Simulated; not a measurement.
Computed results, one entry a study.

```cif
data_mno2
_symmetry_space_group_name_H-M 'P 1'
_symmetry_Int_Tables_number 1
_cell_length_a 2.8550
_cell_length_b 2.8550
_cell_length_c 22.0151
_cell_angle_alpha 90.000
_cell_angle_beta 90.000
_cell_angle_gamma 120.000
_cell_volume 155.40
loop_
_atom_site_label
_atom_site_type_symbol
_atom_site_fract_x
_atom_site_fract_y
_atom_site_fract_z
_atom_site_occupancy
O1 O 0.66667 0.33333 0.65476 1
Mn2 Mn 0.00000 0.00000 0.61141 1
O3 O 0.33333 0.66667 0.56808 1
O4 O 0.33333 0.66667 0.43192 1
Mn5 Mn 0.00000 0.00000 0.38859 1
O6 O 0.66667 0.33333 0.34524 1
_calc_subject 'Bilayer T-MnO2: surface electronic structure'
_calc_method 'DFT, PBEsol+U, plane-wave PAW, default files, scalar-relativistic'
_calc_program 'unnamed code'
_calc_settings_of_one_run 'cutoff 420 eV, 18×18×1 k-mesh, Fermi-Dirac occupations, smearing width 0.05 eV, collinear spin, photon energies (21.2, 40.8, 1486.7, 5950) eV, gaussian fwhm 0.1 eV, lorentzian fwhm at zero 0.05 eV, sample temperature 300 K, light linear, analyser angle 10 deg from the beam (unpolarised) or the polarisation (linear), emission gaussian fwhm 0.2 eV, emission angle 60 deg from the normal, DOS method Gaussian, spectral half width 0.1 eV, supercell matrix ([1, 0, 0], [0, 1, 0], [0, 0, 1]), paw, starting moments 0 4 0 0 4 0 μB'
_calc_cost '6 runs, 96 s in all on 4 threads of Intel Xeon Platinum 8488C (Sapphire Rapids), shared host (the runs of this entry)'
_calc_notes 'The run is spin-polarised, with a total moment of 6.00 μB a cell (absolute 6.90). The program’s warnings: moment headroom below auto and xc potential rough in thin density. The metal moments are parallel here, while many such compounds order antiferromagnetically, which changes gaps and band edges. The affinity uses the Kohn–Sham gap, which is too small, so the true affinity is lower and the true ionisation potential usually higher.'
_calc_ionisation_potential '8.32 eV'
_calc_electron_affinity_kohn_sham '6.29 eV'
```

[Logs are printed without paths, hosts, clocks, repeated set-up lines and the standing remarks that a program may print on its own settings, such as how far it seeks lower states.]

[Hosts, paths, dates, database ids (printed as entryN), source tags and the programs' standing remarks are cut or masked in the printed files.]

[Maps of the electrostatic potential energy from the program leave out the sawtooth potential of an applied field or a dipole correction, so their vacuum need not be flat; work functions include it.]
